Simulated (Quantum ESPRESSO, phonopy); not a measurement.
## BaO: pressure against volume, fitted and tested on a withheld row

The database entry behind the starting cell differs from later determinations by our own check (about 0.7 % short), so it need not match the best structure at ambient conditions.

System: BaO, 1 Ba and 1 O in the cell, space group Fm-3m. From the study “BaO (Fm-3m): phonons against volume”.

Method: DFT PBE, scalar-relativistic, plane waves, GBRV ultrasoft pseudopotentials (Quantum ESPRESSO 7.5). Settings shared by all rows: cutoff 45 Ry. The q-mesh is coarse, and the expansion can converge slowly with it.

Results; the value marked ? is withheld:

| volume (Å³/atom) | pressure (GPa) |
| --- | --- |
| 21.227 | 2.253 |
| 21.555 | 1.074 |
| 21.883 | -0.010 |
| 22.211 | -1.006 |
| 22.54 | ? |
| 22.868 | -2.761 |
| 23.196 | -3.533 |

Choose a law, fit it, and give the withheld pressure (volume = 22.54 Å³/atom).

**Law.** The bulk modulus is B = −dP/d ln V, and it changes with volume, so the pressure is fitted as a parabola in u = ln(V/22.211). In symbols, P = c0 + c1 u + c2 u², with pressure in GPa.

**Fit.** Least squares on 6 rows gives c0 = -1.007, c1 = -64.861 and c2 = 155.029.

| volume (Å³/atom) | u | computed | fit | computed − fit |
| --- | --- | --- | --- | --- |
| 21.227 | -0.045314 | 2.253 | 2.2504 | 0.0026 |
| 21.555 | -0.02998 | 1.074 | 1.0769 | -0.0029 |
| 21.883 | -0.014878 | -0.010 | -0.0077 | -0.0023 |
| 22.211 | 0 | -1.006 | -1.0070 | 0.0010 |
| 22.868 | 0.029151 | -2.761 | -2.7660 | 0.0050 |
| 23.196 | 0.043392 | -3.533 | -3.5296 | -0.0034 |

At V = 22.211, where u = 0, the slope gives B = −dP/d ln V = 64.9 GPa. The fit crosses zero pressure at u = -0.015, V = 21.88 Å³/atom.

**Prediction.** At volume = 22.54 Å³/atom, u = 0.014704, so the law predicts -1.9272 GPa. The computed value is -1.920 GPa, 0.0072 above the prediction (0.4 % of it). The row lies between fitted rows, so this is an interpolation. The miss is 2.3 times the rms residual of the fit, 0.0031.

Wall times in the study that this comes from, which may hold more runs than are used here (PBE, BaO, cutoff 45 Ry), on shared hosts:

| program | run | atoms | k-mesh | supercell | hardware | runs | wall time |
| --- | --- | --- | --- | --- | --- | --- | --- |
| Quantum ESPRESSO's pw.x | SCF | 2 | 6×6×6 | – | 8 MPI ranks of Arm Neoverse V1 | 1 | 3.3 s |
| Quantum ESPRESSO's pw.x | cell relaxation | 2 | 8×8×8 | – | 8 MPI ranks of Arm Neoverse V1 | 1 | 14 s |
| Quantum ESPRESSO's pw.x | SCF | 2 | 8×8×8 | – | 8 MPI ranks of Arm Neoverse V1 | 7 | 3.5 to 5.4 s each |
| Quantum ESPRESSO's ph.x | phonons by linear response | 2 | 8×8×8 | – | 8 MPI ranks of Arm Neoverse V1 | 7 | 40 to 57 s each |
| Quantum ESPRESSO's pw.x | SCF | 16 in the unit cell | 3×3×3 | 2×2×2 | 4 MPI ranks of Arm Neoverse V1 | 8 | 1.7 to 2.5 min each |

Each time is that of one step. Some steps read the files of earlier runs, which need not all be listed here.

[Hosts, paths, dates, database ids (printed as entryN), source tags and the programs' standing remarks are cut or masked in the printed files.]

[A step with changed settings may run another functional than the one named; its input shows which.]
